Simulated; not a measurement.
# GaP (F-43m): phonons and vibrational spectra, part 4 of 4

Aim: the vibrations of GaP (F-43m), their spectra, and whether the structure is stable.

DFT PBE, scalar-relativistic, plane waves, PAW; PAW set soft_1.

So far, gap on the k-mesh (eV): 1.58 in steps 2, 3, 4 and 6. Also highest frequency on the path or at a solved wavevector (cm⁻¹): step 7 (phonons on a q mesh) 379. The relaxed cell has a = 5.507 Å (conventional setting).

## (8) The same by displaced supercells

Finite displacements in a 2×2×2 supercell give force constants from forces alone. They are exact at the wavevectors that the supercell holds, where they check the linear-response result.

File input.yaml:

```yaml
crystal:
  lattice:
    - [0.0, 2.7532599317, 2.7532599317]
    - [2.7532599317, 0.0, 2.7532599317]
    - [2.7532599317, 2.7532599317, 0.0]
  atoms:
    - { symbol: Ga, position: [0.0, 0.0, 0.0] }
    - { symbol: P, position: [0.25, 0.25, 0.25] }
kpoints:
  mp_grid: { grid: [12, 12, 12] }
hamiltonian:
  xc: pbe
  pseudopotentials: { kind: paw, paw: { folder: soft_1 } }
scf:
  occupations: { method: fixed }
output:
  eigenvalues: true
phonons:
  method: fd
  supercell: [2, 2, 2]
  temperatures: { t_max: 1000, t_step: 50 }
  qpath:
    path:
      - [[0.0, 0.0, 0.0], [-0.5, -0.5, 0.0], [-0.375, -0.375, 0.25]]
      - [[-0.375, 0.0, 0.375], [0.0, 0.0, 0.0], [0.0, 0.0, 0.5], [-0.5, -0.25, 0.25], [-0.5, -0.5, 0.0]]
    npoints: 10
  non_analytic_term:
    high_frequency_dielectric_tensor: [[10.619, 0.0, 0.0], [0.0, 10.619, 0.0], [0.0, 0.0, 10.619]]
    born_effective_charges:
      - { species: Ga, tensor: [[2.1961, 0.0, 0.0], [0.0, 2.1961, 0.0], [0.0, 0.0, 2.1961]] }
      - { species: P, tensor: [[-2.1961, 0.0, 0.0], [0.0, -2.1961, 0.0], [0.0, 0.0, -2.1961]] }
    source: "zone-centre run at this cell"
```

Launch:

```
dft run input.yaml --threads 4 --pin off --max-ram 10240MiB --backend cpu --events-out ev --progress --plain --runs-dir out
```

Numbers of over 12 decimals in the logs are rounded to 6 here.

What it wrote:

```text
[...]
Crystal: 16 atoms, lattice volume = 333.935 Å³
Basis set: ecut = 420 eV, 6423 PW (Γ), exchange–correlation on 108×108×108 points (8 copies of the dense FFT grid, shifted against one another)
Bands: 88, of which v1, the nominal top of the filled ones, is band 72 counted from 1 (71 counted from 0)
Symmetry: 192 space group operations
k-points: 16 of 216 (time reversal used)
[...]
SCF iter   1: F=—  HF=-36316.519524 eV  |F-HF|=—  |Δ(HF+E_count)|=         —  Δρ=8.10e-8  dr2=1.20e-11  ethr=1.00e-12  ⟨swp⟩=3.0  Hψ=3606  notcnv=0
[...]
SCF iter   2: F=-36316.519524 eV  HF=-36316.519524 eV  |F-HF|=0.00e0  |Δ(HF+E_count)|=  1.46e-11  Δρ=1.86e-8  dr2=1.11e-12  ethr=1.00e-12  ⟨swp⟩=3.6  Hψ=3954  notcnv=0
SCF 1 converged in 2 iterations: F = -36316.519524 eV  dr2 = 1.11e-12
[...]
Symmetry: 4 space group operations
k-points: 46 of 216 (time reversal used)
[...]
SCF iter   8: F=-36316.519492 eV  HF=-36316.519492 eV  |F-HF|=0.00e0  |Δ(HF+E_count)|=  7.28e-12  Δρ=3.06e-8  dr2=2.70e-12  ethr=1.00e-12  ⟨swp⟩=7.2  Hψ=19107  notcnv=0
SCF 2 converged in 8 iterations: F = -36316.519492 eV  dr2 = 2.70e-12
[...]
SCF iter   8: F=-36316.519488 eV  HF=-36316.519488 eV  |F-HF|=1.46e-11  |Δ(HF+E_count)|=  1.46e-11  Δρ=1.07e-8  dr2=4.67e-13  ethr=1.00e-12  ⟨swp⟩=7.1  Hψ=16846  notcnv=0
SCF 3 converged in 8 iterations: F = -36316.519488 eV  dr2 = 4.67e-13
[...]
SCF converged after 2 iterations
Free energy (F): -36316.519524 eV
[...]
Internal energy: -36316.519524 eV  (E = F + TS)
E sigma→0 (E₀):  -36316.519524 eV
Fermi energy:    6.690326 eV
[...]
--- Band table (eV; the first three rows and the last of 16) ---
  k-point 0: bands = [... 68 lower, 5.6166, 6.6903, 6.6903, 6.6903, 8.2684, 8.2731, 8.2731, 8.2731, ... 12 higher]
  k-point 1: bands = [... 68 lower, 5.6689, 5.7805, 6.5856, 6.5856, 8.3299, 8.5166, 8.5166, 8.5166, ... 12 higher]
  k-point 2: bands = [... 68 lower, 5.8212, 5.8212, 6.3369, 6.3369, 8.4949, 8.7831, 8.7831, 8.7831, ... 12 higher]
  k-point 15: bands = [... 68 lower, 5.2982, 5.2982, 5.6057, 5.6057, 9.4379, 9.4379, 9.9646, 9.9646, ... 12 higher]
--- Phonons: 2 displaced members + reference (amplitude 0.0025 Å, Σ member SCF iterations 16) ---
  symmetry images taken by strict's conditions (phonons.symmetry_images: auto; settled by no image being taken that strict refuses)
  ASR residual: 3.289e-4 → 0.000e0 eV/Å²; symmetrization residual: 1.288e-5 eV/Å²
  largest component of a force at the reference: 1.6e-16 eV/Å
  ASR residual per site (eV/Å²): 3.29e-4 7.54e-6
  Γ frequencies (cm⁻¹): 0.00 0.00 0.00 344.61 344.61 344.61
[...]
```

It took 38 s on 4 threads of Intel Xeon Platinum 8488C (Sapphire Rapids), shared host; peak memory 1.5 GiB; 2.5 min of CPU time.

Numbers from this step:

```
atoms in the supercell               : 16
sum-rule residual before enforcement : 3.29e-4 eV/Å²
```

Interpolated from a 2×2×2 supercell, rough between the solved points, with the LO-TO term (at Γ the limit along the path; where Γ stands inside the path, tables give the limit on arrival). The phonon branches at the labelled points (cm⁻¹):

| point | branch 1 | branch 2 | branch 3 | branch 4 | branch 5 | branch 6 |
| --- | --- | --- | --- | --- | --- | --- |
| Γ | 0 | 0 | 0 | 345 | 345 | 379 |
| halfway | 73 | 73 | 160 | 342 | 342 | 369 |
| X | 102 | 102 | 241 | 341 | 341 | 349 |
| halfway | 101 | 119 | 235 | 338 | 341 | 351 |
| U | 97 | 149 | 218 | 332 | 341 | 355 |
| jump to K | 97 | 149 | 218 | 332 | 341 | 355 |
| halfway | 64 | 103 | 160 | 343 | 345 | 363 |
| Γ | 0 | 0 | 0 | 345 | 345 | 379 |
| halfway | 57 | 57 | 150 | 343 | 343 | 369 |
| L | 80 | 80 | 224 | 342 | 342 | 352 |
| halfway | 93 | 135 | 212 | 336 | 342 | 354 |
| W | 118 | 151 | 211 | 329 | 344 | 354 |
| halfway | 110 | 124 | 229 | 334 | 343 | 352 |
| X | 102 | 102 | 241 | 341 | 341 | 349 |

The phonon branches as a text plot (rows in cm⁻¹):

```
    371 |********                *************
    355 |        ****************             *******************
    340 |********************************************************
    324 |                                               *****
    308 |
    292 |
    276 |
    261 |
    245 |           ***                                        **
    229 |         **   ***                       ***         **
    213 |        *        **                   **   *********
    197 |                   ***               *
    182 |       *              *             *
    166 |      *           *    *
    150 |                ** ***             *          *****
    134 |    **         *        *                    *     **
    118 |              *       *           *         *   ******
    103 |   *     *********     * **                *  **     ***
     87 |       **         ****  *        *     *******
     71 |  *   *               **   *    *   ***
     55 |   ***                  ***        *
     39 | **                      ****  * **
     24 | *                         **   *
      8 |*                           ****
         Γ           X  U|K            Γ         L        W     X
```

The phonon density of states has structure finer than the step of the table below, so its rows give means over 20 cm⁻¹, whole bins alone (the curve runs from 2.5 to 378 cm⁻¹). Peaks (cm⁻¹: height): 342.5: 0.305, 352.5: 0.0977.

Tetrahedra on a 20×20×20 mesh, mean over bins of 5 cm-1. Interpolated from a 2×2×2 supercell, rough between the solved points. The phonon density of states by wavenumber; means over each step:

| wavenumber (cm⁻¹) | phonon density of states (1/cm⁻¹/cell) |
| --- | --- |
| 20 | 7.6e-4 |
| 40 | 0.00329 |
| 60 | 0.00918 |
| 80 | 0.0265 |
| 100 | 0.0311 |
| 120 | 0.0154 |
| 140 | 0.0149 |
| 160 | 0.00744 |
| 180 | 0.00601 |
| 200 | 0.0176 |
| 220 | 0.0163 |
| 240 | 0.00148 |
| 260 | 0 |
| 280 | 0 |
| 300 | 0 |
| 320 | 0.00276 |
| 340 | 0.103 |
| 360 | 0.0395 |

At Γ the two methods differ by at most 0.0 cm⁻¹.

## (9) What came out

```json
{
 "space group after relaxation (within 0.01 Å)": "F-43m",
 "volume per atom": "20.9 Å³",
 "gap on the k-mesh": "1.58 eV",
 "highest optical mode at the zone centre (no LO-TO term)": "345 cm⁻¹",
 "top of the zone-centre spectrum with the field": "379 cm⁻¹",
 "lowest optical zone-centre mode": "345 cm⁻¹",
 "mean high-frequency dielectric constant": "10.6",
 "mean static dielectric constant": "12.9",
 "largest Born charge (third of the trace)": "2.20 e",
 "lowest mode on the q mesh (acoustic modes at Γ apart)": "65.9 cm⁻¹",
 "highest frequency on the path or at a solved wavevector": "379 cm⁻¹",
 "zero-point energy per atom": "44.4 meV",
 "heat capacity at 300 K": "22.0 J/(mol atoms K)",
 "vibrational entropy at 300 K": "26.8 J/(mol atoms K)",
 "Debye temperature (second moment)": "491 K",
 "imaginary modes on the 4×4×4 q mesh": "none"
}
```

What this shows: The structure is a minimum as far as tested: no mode is imaginary at the 8 irreducible wavevectors of the 4×4×4 mesh, and the softest away from the acoustic zeros lies at 66 cm⁻¹. Without the field, the optical modes at Γ form one degenerate level at 345 cm⁻¹. The highest mode in this list at Γ, 344.6 cm⁻¹, has its largest share on P (69 % of the kinetic energy). With the macroscopic field of the longitudinal modes the top of the zone-centre spectrum lies at 379 cm⁻¹, against 345 cm⁻¹ without it. Lattice motion raises the mean dielectric constant from 10.62 to 12.85. The strongest infrared line is at 345 cm⁻¹. On the path and the mesh, the widest gap between branches runs from 241 to 311 cm⁻¹. Finite displacements and linear response differ by 0.0 cm⁻¹ in the highest zone-centre mode. With the field response the log warns that the k mesh is coarse for the force constants too, so the frequencies may not be converged. The program warns that the interpolation holds no quadrupole term, so branches close to Γ can be off in this crystal. These are harmonic frequencies at zero temperature: anharmonic shifts, linewidths and thermal expansion are left out.

[Logs are printed without paths, hosts, clocks, repeated set-up lines and the standing remarks that a program may print on its own settings, such as how far it seeks lower states.]

[Hosts, paths, dates, database ids (printed as entryN), source tags and the programs' standing remarks are cut or masked in the printed files.]
